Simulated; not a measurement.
# Effective band structure of MgCu2SiS4

How much of the parent's band structure survives the superstructure in MgCu2SiS4?

Main program and level: unnamed code; DFT, LDA, plane-wave PAW, default files, scalar-relativistic.

**1. Set-up**

The structure is orthorhombic, space group Pmn2_1 (No. 31). The conventional cell has a = 7.563 Å, b = 6.448 Å, c = 6.179 Å, α = 90.00°, β = 90.00°, γ = 90.00°. Nearest to Cu lie 4 S at 2.31 to 2.35 Å. S has 1 Si at 2.13 Å and 2 Cu at 2.33 Å and 1 Mg at 2.43 Å nearest. Nearest to S lie 1 Si at 2.12 Å and 2 Cu at 2.32 Å and 1 Mg at 2.43 Å. Nearest to S lie 1 Si at 2.14 Å and 2 Cu at 2.31 to 2.35 Å and 1 Mg at 2.48 Å. Nearest to Si lie 4 S at 2.12 to 2.14 Å. Nearest to Mg lie 4 S at 2.43 to 2.48 Å. Farther neighbours and most contacts between anions are not listed.

**2. Unfolding onto the small cell**

The supercell folds the bands of 4 small cells together. Projecting each state on the small cell's wave vectors undoes that and gives the initial-state part of what angle-resolved photoemission maps, without matrix elements.

The input, input.yaml:

```yaml
crystal:
  lattice:
    - [7.563, 0.0, 0.0]
    - [0.0, 6.448, 0.0]
    - [0.0, 0.0, 6.179]
  atoms:
    - { symbol: Cu, position: [0.75258, 0.82247, 0.9935] }
    - { symbol: Cu, position: [0.74742, 0.17753, 0.4935] }
    - { symbol: Cu, position: [0.24742, 0.82247, 0.9935] }
    - { symbol: Cu, position: [0.25258, 0.17753, 0.4935] }
    - { symbol: S, position: [0.5, 0.3632, 0.6078] }
    - { symbol: S, position: [0.0, 0.6368, 0.1078] }
    - { symbol: S, position: [0.5, 0.6917, 0.1574] }
    - { symbol: S, position: [0.0, 0.3083, 0.6574] }
    - { symbol: S, position: [0.7286, 0.8357, 0.621] }
    - { symbol: S, position: [0.7714, 0.1643, 0.121] }
    - { symbol: S, position: [0.2714, 0.8357, 0.621] }
    - { symbol: S, position: [0.2286, 0.1643, 0.121] }
    - { symbol: Si, position: [0.5, 0.6773, 0.5001] }
    - { symbol: Si, position: [0.0, 0.3227, 0.0001] }
    - { symbol: Mg, position: [0.5, 0.3456, 0.0008] }
    - { symbol: Mg, position: [0.0, 0.6544, 0.5008] }
kpoints:
  mp_grid: { grid: [4, 4, 4] }
  band_path:
    path:
      - [0.0, 0.0, 0.0]
      - [0.5, 0.0, 0.0]
      - [0.5, 0.5, 0.0]
      - [0.0, 0.5, 0.0]
      - [0.0, 0.0, 0.0]
      - [0.0, 0.0, 0.5]
      - [0.5, 0.0, 0.5]
      - [0.5, 0.5, 0.5]
      - [0.0, 0.5, 0.5]
      - [0.0, 0.0, 0.5]
    npoints: 5
scf:
  occupations: { method: fermi_dirac, width: 0.02 }
  n_extra_bands: 16
hamiltonian:
  xc: lda
  pseudopotentials: { kind: paw }
output:
  forces: true
  stress: true
  dos:
    projected: true
    de: 0.05
    e_range: [-30, 12]
    nscf_kmesh: { grid: [6, 6, 6] }
  fatbands: true
  eigenstates:
    kpoints:
      - [0.0, 0.0, 0.0]
      - [0.08464317, 0.04101175, 0.0]
      - [0.16928633, 0.0820235, 0.0]
      - [0.2539295, 0.12303525, 0.0]
      - [0.33857267, 0.164047, 0.0]
      - [0.42321583, 0.20505875, 0.0]
      # [... 48 more points ...]
      - [0.293443, 0.07550017, -0.5]
      - [0.348988, -0.007828, -0.5]
    e_range: [-7.0, 6.0]
    unfold: { supercell_matrix: [[2, 2, 0], [1, -1, 0], [0, 0, -1]] }
```

Command:

```bash
$ dft run input.yaml --threads 4 --pin off --max-ram 10240MiB --backend cpu --events-out ev --progress --plain --runs-dir out
```

Numbers of over 12 decimals in the logs are rounded to 6 here.

Log:

```text
scf.n_extra_bands = 16 over 76 filled bands (N_el = 152.0): the run solves 92 bands
Engine: dft, x86_64-unknown-linux-gnu
Pseudopotentials: kind: paw
Pseudopotential: Cu, paw, valence charge 19, recommended cutoff 420 eV (normal), Cu.paw
Pseudopotential: S, paw, valence charge 6, recommended cutoff 420 eV (normal), S.paw
Pseudopotential: Si, paw, valence charge 4, recommended cutoff 420 eV (normal), Si.paw
Pseudopotential: Mg, paw, valence charge 10, recommended cutoff 420 eV (normal), Mg.paw
Functional definition: SPW92
  exchange = slater_x
  correlation = pw_c
Crystal: 16 atoms, lattice volume = 301.326 Å³
Basis set: ecut = 420 eV, 5913 PW (Γ)
Bands: 92, of which v1, the nominal top of the filled ones, is band 76 counted from 1 (75 counted from 0)
Symmetry: 4 space group operations
Space group: Pmn21 (ITA 31), of the structure as read, at distance tolerance 6.7e-5 Å
k-points: 27 of 64 (time reversal used)
Non-local potential: Cu, projectors of the file, l = 0: 3, l = 1: 2, l = 2: 3, l = 3: 1
Non-local potential: S, projectors of the file, l = 0: 2, l = 1: 2, l = 2: 2
Non-local potential: Si, projectors of the file, l = 0: 2, l = 1: 2, l = 2: 2
Non-local potential: Mg, projectors of the file, l = 0: 3, l = 1: 2, l = 2: 1
PAW form: soft (Blöchl's): semilocal exchange-correlation on the pseudo side does not see the compensation charge
PAW frozen core: Cu, regenerated for the run's functional, and the local potential with it (the file was generated under x = pbe(κ = 0.804, μ = 0.219515), c = pbe(β = 0.066725))
PAW frozen core: S, regenerated for the run's functional, and the local potential with it (the file was generated under x = pbe(κ = 0.804, μ = 0.219515), c = pbe(β = 0.066725))
PAW frozen core: Si, regenerated for the run's functional, and the local potential with it (the file was generated under x = pbe(κ = 0.804, μ = 0.219515), c = pbe(β = 0.066725))
PAW frozen core: Mg, regenerated for the run's functional, and the local potential with it (the file was generated under x = pbe(κ = 0.804, μ = 0.219515), c = pbe(β = 0.066725))
PAW one-centre angular grid: Cu, 590 points (default); XC on 64 Gauss nodes
PAW one-centre angular grid: S, 110 points (default); XC on 64 Gauss nodes
PAW one-centre angular grid: Si, 110 points (default); XC on 64 Gauss nodes
PAW one-centre angular grid: Mg, 110 points (default); XC on 64 Gauss nodes
Initial density: superposition of atomic densities (neutral atoms: chi_scale 0, normalization atom), corrected by the library's trained network
Initial wavefunctions: pseudopotential atomic-orbital guess
Functional: x = slater, c = lda
SCF iter   1: F=—  HF=-38211.429408 eV  |F-HF|=—  |Δ(HF+E_count)|=         —  Δρ=1.11e-2  dr2=1.95e-1  ethr=1.77e-3  ⟨swp⟩=6.9  Hψ=10320  notcnv=0  defer=35
preconditioner: auto → Resta (q_TF=auto, 2.434 Å⁻¹)  ε∞=7.5  [insulator: Δε(μ)=1.553 eV  Ē_g=8.567 eV  σ=0.020 eV  W_gap=1.00  n_scr=80 (ndim 8)  ℏωp=21.8 eV  f_vac=0.030  D(μ)=0.00/eV (n_scr^D=0)  ε∞_Penn≈7.5]
SCF iter   2: F=—  HF=-38211.415768 eV  |F-HF|=—  |Δ(HF+E_count)|=   1.36e-2  Δρ=8.15e-3  dr2=1.56e-1  ethr=1.28e-4  ⟨swp⟩=2.0  Hψ=5114  notcnv=0  defer=232
SCF iter   3: F=—  HF=-38211.379813 eV  |F-HF|=—  |Δ(HF+E_count)|=   3.60e-2  Δρ=3.48e-3  dr2=2.29e-2  ethr=1.03e-4  ⟨swp⟩=2.0  Hψ=3289  notcnv=0  defer=232
SCF iter   4: F=—  HF=-38211.373381 eV  |F-HF|=—  |Δ(HF+E_count)|=   6.43e-3  Δρ=7.39e-4  dr2=1.56e-3  ethr=1.51e-5  ⟨swp⟩=2.4  Hψ=3849  notcnv=0  defer=232
SCF iter   5: F=—  HF=-38211.373050 eV  |F-HF|=—  |Δ(HF+E_count)|=   3.31e-4  Δρ=1.66e-4  dr2=1.02e-4  ethr=1.02e-6  ⟨swp⟩=2.4  Hψ=3446  notcnv=0  defer=232
SCF iter   6: F=—  HF=-38211.373045 eV  |F-HF|=—  |Δ(HF+E_count)|=   5.04e-6  Δρ=6.09e-5  dr2=1.14e-5  ethr=6.71e-8  ⟨swp⟩=2.3  Hψ=3323  notcnv=0  defer=232
SCF iter   7: F=—  HF=-38211.373087 eV  |F-HF|=—  |Δ(HF+E_count)|=   4.19e-5  Δρ=1.55e-5  dr2=7.85e-7  ethr=7.50e-9  ⟨swp⟩=2.1  Hψ=3390  notcnv=0  defer=232
SCF iter   8: F=—  HF=-38211.373087 eV  |F-HF|=—  |Δ(HF+E_count)|=   1.21e-7  Δρ=9.27e-6  dr2=2.15e-7  ethr=6.58e-11  ⟨swp⟩=10.7  Hψ=11079  notcnv=0
SCF iter   9: F=-38211.373087 eV  HF=-38211.373087 eV  |F-HF|=9.94e-9  |Δ(HF+E_count)|=   3.68e-8  Δρ=3.03e-6  dr2=2.11e-8  ethr=6.58e-11  ⟨swp⟩=4.3  Hψ=8006  notcnv=0
SCF 1 converged in 9 iterations: F = -38211.373087 eV  dr2 = 2.11e-8
  greatest PAW one-centre occupation: 1.000 electrons in one spin orbital (limit 2), on the Mg atom at site 15 (counted from 0), in its partial waves of l = 1
NSCF: frozen V_eff on 46 k-points
NSCF: frozen V_eff on 64 k-points
[...]
SCF converged after 9 iterations
Free energy (F): -38211.373087 eV
Harris-Foulkes:  -38211.373087 eV  (|F-HF|=9.94e-9)
Internal energy: -38211.373087 eV  (E = F + TS)
E sigma→0 (E₀):  -38211.373087 eV
Fermi energy:    7.827254 eV
--- Per-component energies (eV) ---
  E_band       = -2753.275286
  E_kinetic    = 2306.010789
  E_local      = -28560.737924  (includes V_loc(G=0)·N_el)
  E_nonlocal   = 2088.456184
  E_hartree    = 12357.538668
  E_xc         = -1293.651732
  E_vxc        = -1333.498374  (∫ρ·V_xc dr)
  E_paw        = -12467.376657  (= ΣΔE_a)
  E_vpaw       = -1968.557607  (= ΣTr[D̂ρ^β])
  E_aug_tail   = 0.000837  (compensation charges beyond the density's cutoff)
  E_ewald      = -12645.107093
  E_core_change = 3.493841  (= ΣΔE_core)
  E_smearing   = -0.000000  (= −TS)
  E_closure    = -0.000000  (closes the sum)
  Σ components = -38211.373087   (vs F -38211.373087, Δ=0.00e0)
--- Forces (eV/Å), atoms counted from 1 ---
  atom   1  Cu    -0.01729112     0.02061093     0.00715498
  atom   2  Cu     0.01729112    -0.02061093     0.00715498
  atom   3  Cu     0.01729112     0.02061093     0.00715498
  atom   4  Cu    -0.01729112    -0.02061093     0.00715498
  atom   5  S      0.00000000    -0.57327826    -0.32608323
  atom   6  S     -0.00000000     0.57327826    -0.32608323
  atom   7  S      0.00000000     0.31740849    -0.64904372
  atom   8  S      0.00000000    -0.31740849    -0.64904372
  atom   9  S      0.10999451     0.38868984     0.29954955
  atom  10  S     -0.10999451    -0.38868984     0.29954955
  atom  11  S     -0.10999451     0.38868984     0.29954955
  atom  12  S      0.10999451    -0.38868984     0.29954955
  atom  13  Si    -0.00000000     0.09039544     0.22055047
  atom  14  Si    -0.00000000    -0.09039544     0.22055047
  atom  15  Mg     0.00000000    -0.01701506     0.14116584
  atom  16  Mg     0.00000000     0.01701506     0.14116584
  max |Σ_I F_I| component: 3.17e-6 eV/Å
--- Stress (GPa, compression-positive) ---
       -4.463021       0.000000       0.000000
        0.000000      -4.177203       0.000000
        0.000000       0.000000      -3.552864
  P = ⅓ Tr σ = -4.0644 GPa (-40.644 kbar)
--- Band table (eV; the first three rows and the last of 27) ---
  k-point 0: bands = [... 72 lower, 6.7454, 6.7676, 6.8837, 7.0029, 8.6496, 9.3334, 9.5280, 10.1567, ... 12 higher]
  k-point 1: bands = [... 72 lower, 6.4982, 6.6409, 6.8212, 6.8987, 9.1634, 9.2152, 9.7645, 9.8177, ... 12 higher]
  k-point 2: bands = [... 72 lower, 6.6080, 6.6080, 6.7381, 6.7381, 9.1568, 9.1568, 9.8884, 9.8884, ... 12 higher]
  k-point 26: bands = [... 72 lower, 6.1815, 6.1815, 6.4482, 6.4482, 9.7320, 9.7320, 10.0761, 10.0761, ... 12 higher]
```

Wall time 97 s (4 threads of Intel Xeon Platinum 8488C (Sapphire Rapids), shared host); peak memory 1.7 GiB.

This step gave:

- free energy: -38211.3731 eV
- Fermi energy: 7.827 eV
- symmetry operations: 4
- pressure: -4.064 GPa
- gap on the k-mesh: 1.647 eV
- zero of energy: valence-band maximum
- share of occupied states in no projected shell: 0.0138 of the occupied states in the window
- gap on the path: 1.647 eV
- least direct gap on the path: 1.647 eV
- valence top on path: 0 eV

A(k,E), total over k along the path and E. Zero: valence-band maximum.

Values in eV⁻¹, 12 rows by 16 columns, each cell a mean:
```
1.36 1.09 1.10 1.11 1.04 0.66 1.26 0.97 1.14 1.57 1.73 1.90 1.37 1.20 1.20 1.09
0.80 1.13 1.34 1.46 1.04 0.77 1.20 1.69 1.07 0.63 0.68 0.97 1.10 0.83 0.75 1.08
0.93 1.41 1.23 1.09 0.91 0.85 0.62 0.86 1.02 0.95 1.23 1.05 1.15 1.49 1.47 0.93
0.89 0.12 0.11 0.24 0.10 0.13 0.16 0.07 0.64 1.03 0.59 0.26 0.09 0.32 0.38 0.10
0.12 0.06 0.05 0.06 0.05 0.05 0.05 0.06 0.10 0.13 0.08 0.07 0.05 0.06 0.06 0.05
1.74 0.77 0.43 0.55 0.29 0.27 0.30 0.38 1.54 1.70 1.42 0.85 0.23 0.23 0.26 0.20
1.56 2.26 2.24 1.77 1.90 1.78 1.56 2.37 1.73 1.60 1.75 2.29 2.82 2.67 2.45 2.55
2.17 2.38 2.71 3.02 3.01 3.11 3.43 2.65 2.23 2.14 2.12 2.16 2.28 2.51 2.67 2.53
1.27 0.93 0.85 0.87 0.56 0.50 0.65 0.78 1.13 1.38 1.30 1.12 1.02 1.07 1.07 1.10
3.02 2.76 2.05 1.84 2.06 1.99 2.09 2.76 3.11 2.96 2.81 2.58 2.18 2.09 1.97 1.30
0.41 0.93 1.32 1.39 1.60 1.79 1.53 1.03 0.44 0.39 0.65 1.04 1.40 1.09 1.18 1.68
0.40 0.83 1.51 1.60 1.57 1.54 1.50 0.92 0.45 0.42 1.03 1.19 1.27 1.24 1.16 1.72
```
Columns: k along the path (Å⁻¹) from 0 to 4.69 (not evenly spaced); rows upwards: E (eV) from -5.88 to 5.04.

Electronic bands along the path, in eV, zero at the valence-band maximum; v1 is the highest filled band, c1 the lowest empty one:

| point | v4 | v3 | v2 | v1 | c1 | c2 | c3 | c4 |
| --- | --- | --- | --- | --- | --- | --- | --- | --- |
| Γ | -0.26 | -0.23 | -0.12 | 0.00 | 1.65 | 2.33 | 2.52 | 3.15 |
| 0.40 of the way | -0.33 | -0.29 | -0.28 | -0.22 | 2.05 | 2.63 | 2.67 | 3.29 |
| X | -0.52 | -0.52 | -0.49 | -0.49 | 2.85 | 2.85 | 3.05 | 3.05 |
| 0.60 of the way | -0.58 | -0.58 | -0.41 | -0.41 | 2.90 | 2.90 | 3.13 | 3.13 |
| S | -0.66 | -0.66 | -0.46 | -0.46 | 3.03 | 3.03 | 3.22 | 3.22 |
| 0.60 of the way | -0.46 | -0.44 | -0.41 | -0.19 | 2.44 | 2.83 | 2.93 | 3.12 |
| Y | -0.39 | -0.39 | -0.33 | -0.08 | 2.20 | 2.64 | 2.81 | 2.92 |
| 0.40 of the way | -0.57 | -0.33 | -0.23 | -0.09 | 2.28 | 2.47 | 2.88 | 3.01 |
| Γ | -0.26 | -0.23 | -0.12 | 0.00 | 1.65 | 2.33 | 2.52 | 3.15 |
| 0.40 of the way | -0.51 | -0.33 | -0.16 | -0.07 | 2.11 | 2.23 | 2.71 | 2.81 |
| Z | -0.40 | -0.40 | -0.27 | -0.27 | 2.15 | 2.15 | 2.89 | 2.89 |
| 0.40 of the way | -0.52 | -0.52 | -0.36 | -0.36 | 2.40 | 2.40 | 3.04 | 3.04 |
| U | -0.69 | -0.69 | -0.61 | -0.61 | 2.75 | 2.75 | 3.17 | 3.17 |
| 0.40 of the way | -0.72 | -0.72 | -0.56 | -0.56 | 2.67 | 2.67 | 3.09 | 3.09 |
| R | -0.82 | -0.82 | -0.56 | -0.56 | 2.73 | 2.73 | 3.07 | 3.07 |
| 0.40 of the way | -0.69 | -0.69 | -0.57 | -0.57 | 2.58 | 2.58 | 2.80 | 2.80 |
| T | -0.65 | -0.65 | -0.41 | -0.41 | 2.21 | 2.21 | 2.67 | 2.67 |
| 0.60 of the way | -0.58 | -0.58 | -0.32 | -0.32 | 2.23 | 2.23 | 2.89 | 2.89 |
| Z | -0.40 | -0.40 | -0.27 | -0.27 | 2.15 | 2.15 | 2.89 | 2.89 |

Of the projections kept (Cu s, Cu d, S s, S p, Si s, Si p, Mg s, not projected), the largest for each band there; the rest of the weight can lie on other orbitals:

| point | v4 | v3 | v2 | v1 | c1 | c2 | c3 | c4 |
| --- | --- | --- | --- | --- | --- | --- | --- | --- |
| Γ | Cu d 0.48 | Cu d 0.51 | Cu d 0.50 | Cu d 0.50 | S s 0.36 | S p 0.17 | not projected 0.36 | not projected 0.61 |
| X | Cu d 0.57 | Cu d 0.57 | Cu d 0.55 | Cu d 0.55 | not projected 0.48 | not projected 0.48 | S p 0.25 | S p 0.25 |
| S | Cu d 0.58 | Cu d 0.58 | Cu d 0.56 | Cu d 0.56 | not projected 0.29 | not projected 0.29 | S p 0.28 | S p 0.28 |
| Y | Cu d 0.54 | Cu d 0.53 | Cu d 0.56 | S p 0.49 | not projected 0.32 | S p 0.25 | not projected 0.37 | Mg s 0.35 |
| Γ | Cu d 0.48 | Cu d 0.51 | Cu d 0.50 | Cu d 0.50 | S s 0.36 | S p 0.17 | not projected 0.36 | not projected 0.61 |
| Z | Cu d 0.50 | Cu d 0.50 | Cu d 0.52 | Cu d 0.52 | not projected 0.24 | not projected 0.24 | not projected 0.28 | not projected 0.28 |

Peaks of A(k,E) at the labelled points: for each region the eleven nearest the zero at most, each over 6 % of that point's highest, and the highest may be left out; weight and spread sum the levels within three half widths or 0.3 eV, so near peaks share levels. Peaks of the spectral function, the first 40 of 66 rows:

| point | weight on | E (eV) | A (1/eV) | weight near the peak | rms spread of levels (eV) |
| --- | --- | --- | --- | --- | --- |
| Γ | total | -3.34 | 6.54 | 3.084 | 0.121 |
| Γ | total | -2.84 | 2.058 | 0.708 | 0.115 |
| Γ | total | -1.74 | 4.19 | 1.876 | 0.147 |
| Γ | total | -1.44 | 3.141 | 1.729 | 0.204 |
| Γ | total | -1.18 | 2.198 | 1.14 | 0.151 |
| Γ | total | -0.88 | 1.147 | 0.63 | 0.102 |
| Γ | total | -0.66 | 2.254 | 0.63 | 0.102 |
| Γ | total | -0.24 | 4.912 | 1.976 | 0.104 |
| Γ | total | 1.64 | 3.155 | 0.774 | 0 |
| Γ | total | 2.32 | 2.468 | 0.743 | 0.081 |
| Γ | total | 3.26 | 1.776 | 0.741 | 0.119 |
| M | total | -3.5 | 3.712 | 1.445 | 0.099 |
| M | total | -3.04 | 2.397 | 1.137 | 0.151 |
| M | total | -1.74 | 5.071 | 2.947 | 0.15 |
| M | total | -1.58 | 5.331 | 2.577 | 0.125 |
| M | total | -1.22 | 4.469 | 1.844 | 0.148 |
| M | total | -0.34 | 1.957 | 0.659 | 0.116 |
| M | total | -0.1 | 0.91 | 0.659 | 0.116 |
| M | total | 2.2 | 1.025 | 0.233 | 0 |
| M | total | 2.82 | 2.198 | 1.006 | 0.152 |
| M | total | 3.1 | 1.562 | 0.88 | 0.126 |
| M | total | 3.52 | 3.7 | 0.975 | 0.025 |
| K | total | -3.98 | 2.219 | 1.857 | 0.219 |
| K | total | -3.68 | 2.588 | 1.444 | 0.169 |
| K | total | -3.48 | 2.638 | 1.441 | 0.176 |
| K | total | -3.22 | 1.73 | 0.859 | 0.134 |
| K | total | -1.78 | 5.279 | 2.549 | 0.111 |
| K | total | -1.68 | 5.113 | 2.726 | 0.131 |
| K | total | -1.16 | 3.177 | 1.327 | 0.13 |
| K | total | -0.68 | 3.131 | 1.06 | 0.126 |
| K | total | 2.72 | 2.628 | 0.781 | 0.062 |
| K | total | 3.08 | 0.786 | 0.19 | 0.044 |
| K | total | 3.78 | 1.13 | 0.455 | 0.1 |
| A | total | -3.26 | 6.69 | 2.293 | 0.106 |
| A | total | -2.9 | 3.158 | 0.783 | 0.035 |
| A | total | -1.6 | 5.673 | 2.261 | 0.142 |
| A | total | -1.04 | 3.271 | 0.927 | 0.118 |
| A | total | -0.72 | 0.887 | 0.067 | 0 |
| A | total | -0.38 | 5.076 | 1.94 | 0.065 |
| A | total | -0.28 | 5.093 | 1.94 | 0.065 |

Edge weights, by row:

| state (among the solved points) | E (eV) | k1 | k2 | k3 | weight |
| --- | --- | --- | --- | --- | --- |
| valence top | 0 | 0 | 0 | 0 | 0.496 |
| valence top | 0 | 0.5 | 0.5 | 0 | 0.366 |
| valence top | 0 | 0.25 | 0.25 | 0 | 0.069 |
| valence top | 0 | 0.75 | 0.75 | 0 | 0.069 |
| conduction bottom | 1.647 | 0 | 0 | 0 | 0.774 |
| conduction bottom | 1.647 | 0.5 | 0.5 | 0 | 0.078 |
| conduction bottom | 1.647 | 0.25 | 0.25 | 0 | 0.074 |
| conduction bottom | 1.647 | 0.75 | 0.75 | 0 | 0.074 |

The DOS has structure finer than the step of the table below, so its rows give means over 1 eV, whole bins alone (the curve runs from -16.2 to 4.85 eV). Peaks (eV: height): total -12.9: 35.7, -3.3: 33.5, -1.7: 49.0, -1.1: 25.1; Cu 3d -3.3: 11.1, -1.7: 46.7; S 3p -5.7: 13.7, -5.1: 11.0, -4.2: 13.5, -3.3: 21.5; S 3s -14.3: 11.6, -12.9: 29.7; Si 3p -12.9: 4.44, -5.7: 3.48, 3.1: 3.14, 3.6: 3.01.

* holds the states left over by the projection beside any projected weight of its own, shared among the starred shells. DOS against E, zero at the valence-band maximum; means over each step; 7 of 10 lines; values in states/eV/cell:

| E (eV) | total | Cu 3d | S 3p | S 3s | Si 3p | Cu 4s | Si 3s |
| --- | --- | --- | --- | --- | --- | --- | --- |
| -15 | 1.15 | 0.00505 | 0.0472 | 0.669 | 0.00379 | 0.112 | 0.252 |
| -14 | 2.85 | 0.0247 | 0.146 | 1.80 | 0.00639 | 0.114 | 0.705 |
| -13 | 12.0 | 0.167 | 0.0415 | 9.54 | 1.51 | 0.462 | 0.0294 |
| -12 | 0 | 0 | 0 | 0 | 0 | 0 | 0 |
| -11 | 0 | 0 | 0 | 0 | 0 | 0 | 0 |
| -10 | 0 | 0 | 0 | 0 | 0 | 0 | 0 |
| -9 | 0 | 0 | 0 | 0 | 0 | 0 | 0 |
| -8 | 4.00 | 0.0960 | 1.89 | 0.710 | 0.0103 | 0.150 | 1.04 |
| -7 | 0 | 0 | 0 | 0 | 0 | 0 | 0 |
| -6 | 6.20 | 0.238 | 4.10 | 0.123 | 1.02 | 0.497 | 0.00801 |
| -5 | 8.76 | 0.612 | 6.02 | 0.213 | 1.09 | 0.527 | 0.00821 |
| -4 | 14.0 | 2.66 | 9.81 | 0.181 | 0.365 | 0.423 | 0.0127 |
| -3 | 15.1 | 4.49 | 10.1 | 0.0501 | 0.0645 | 0.0682 | 0.0108 |
| -2 | 15.8 | 14.7 | 0.541 | 0.0849 | 0.112 | 0.0481 | 0.0617 |
| -1 | 19.8 | 13.9 | 4.53 | 0.362 | 0.274 | 0.0732 | 0.0421 |
| 0 | 4.41 | 2.37 | 1.81 | 0.0366 | 0.0367 | 0.00882 | 0.00395 |
| 1 | 0 | 0 | 0 | 0 | 0 | 0 | 0 |
| 2 | 1.81 | 0.0581 | 0.436 | 0.169 | 0.182 | 0.0706 | 0.314 |
| 3 | 9.83 | 0.192 | 1.76 | 0.852 | 2.12 | 0.878 | 0.678 |
| 4 | 8.09 | 0.101 | 1.36 | 0.425 | 1.54 | 0.699 | 0.213 |

Sums over each group's atoms; a table of it gives point samples, which can step over narrow peaks. Table of DOS of the group by E, zero at the valence-band maximum; 7 of 11 lines; values in states/eV:

| E (eV) | Cu1: Cu 3d | S9: S 3p | S7: S 3p | S5: S 3p | S9: S 3s | Si13: Si 3p | Cu1: Cu 4s |
| --- | --- | --- | --- | --- | --- | --- | --- |
| -15 | 0 | 0 | 0 | 0 | 0 | 0 | 0 |
| -14 | 7.3e-5 | 1.8e-4 | 6.6e-5 | 7.2e-5 | 0.00185 | 5.0e-6 | 5.0e-5 |
| -13 | 0.518 | 0.0451 | 0.0224 | 0.0202 | 13.4 | 3.98 | 0.592 |
| -12 | 0 | 0 | 0 | 0 | 0 | 0 | 0 |
| -11 | 0 | 0 | 0 | 0 | 0 | 0 | 0 |
| -10 | 0 | 0 | 0 | 0 | 0 | 0 | 0 |
| -9 | 0 | 0 | 0 | 0 | 0 | 0 | 0 |
| -8 | 0.0989 | 1.25 | 0.656 | 0.661 | 0.406 | 0.0105 | 0.289 |
| -7 | 0 | 0 | 0 | 0 | 0 | 0 | 0 |
| -6 | 0.0860 | 0.941 | 0.606 | 0.522 | 0.0289 | 0.542 | 0.363 |
| -5 | 0.309 | 1.18 | 0.862 | 0.818 | 0.0364 | 0.697 | 0.181 |
| -4 | 2.52 | 5.43 | 2.44 | 2.72 | 0.138 | 0.450 | 0.605 |
| -3 | 3.67 | 5.68 | 3.23 | 2.08 | 0.0268 | 0.0742 | 0.0830 |
| -2 | 0.429 | 0.00533 | 0.00283 | 0.00183 | 8.0e-4 | 0.00382 | 6.2e-4 |
| -1 | 13.0 | 2.12 | 1.18 | 0.879 | 0.229 | 0.303 | 0.0802 |
| 0 | 0.158 | 0.0326 | 0.0580 | 0.0542 | 4.3e-4 | 0.00121 | 3.7e-4 |
| 1 | 0 | 0 | 0 | 0 | 0 | 0 | 0 |
| 2 | 0.00347 | 0.0190 | 0.00744 | 0.00683 | 0.0352 | 0.00801 | 0.0303 |
| 3 | 0.196 | 0.960 | 0.346 | 0.573 | 0.538 | 2.75 | 1.27 |
| 4 | 0.0578 | 0.426 | 0.249 | 0.217 | 0.123 | 1.01 | 0.364 |

This run's widths, added to any smearing of the DOS itself: Gaussian 0.45 eV, Lorentzian 0.2 eV plus 0.03 an eV of depth. Table of intensity by binding energy, zero at the valence-band maximum; values in % of the maximum within 13 eV:

| binding energy (eV) | 21.2 eV | 100 eV | 1486.7 eV | 9251.7 eV |
| --- | --- | --- | --- | --- |
| -1 | 1.86 | 1.39 | 1.51 | 0.429 |
| 0 | 16.8 | 11.5 | 12.3 | 2.74 |
| 1 | 69.1 | 63.4 | 66.1 | 14.9 |
| 2 | 46.3 | 56.0 | 55.9 | 9.36 |
| 3 | 73.6 | 27.6 | 32.5 | 8.67 |
| 4 | 65.3 | 19.8 | 25.9 | 11.5 |
| 5 | 39.7 | 9.37 | 14.2 | 9.53 |
| 6 | 26.2 | 5.61 | 9.22 | 7.60 |
| 7 | 4.13 | 1.17 | 2.52 | 2.97 |
| 8 | 12.6 | 3.37 | 10.7 | 16.1 |
| 9 | 1.48 | 0.520 | 1.43 | 2.09 |
| 10 | 0.656 | 0.348 | 1.14 | 1.89 |
| 11 | 0.418 | 0.416 | 1.84 | 3.46 |
| 12 | - | 1.09 | 6.14 | 12.3 |
| 13 | - | 8.14 | 49.4 | 101 |
| 14 | - | 2.70 | 16.4 | 33.1 |
| 15 | - | 1.28 | 7.76 | 15.6 |
| 16 | - | 0.303 | 1.63 | 3.20 |

[end of part 1 of 2]

[Logs are printed without paths, hosts, clocks, repeated set-up lines and the standing remarks that a program may print on its own settings, such as how far it seeks lower states.]

[Hosts, paths, dates, database ids (printed as entryN), source tags and the programs' standing remarks are cut or masked in the printed files.]

[Maps of the electrostatic potential energy from the program leave out the sawtooth potential of an applied field or a dipole correction, so their vacuum need not be flat; work functions include it.]
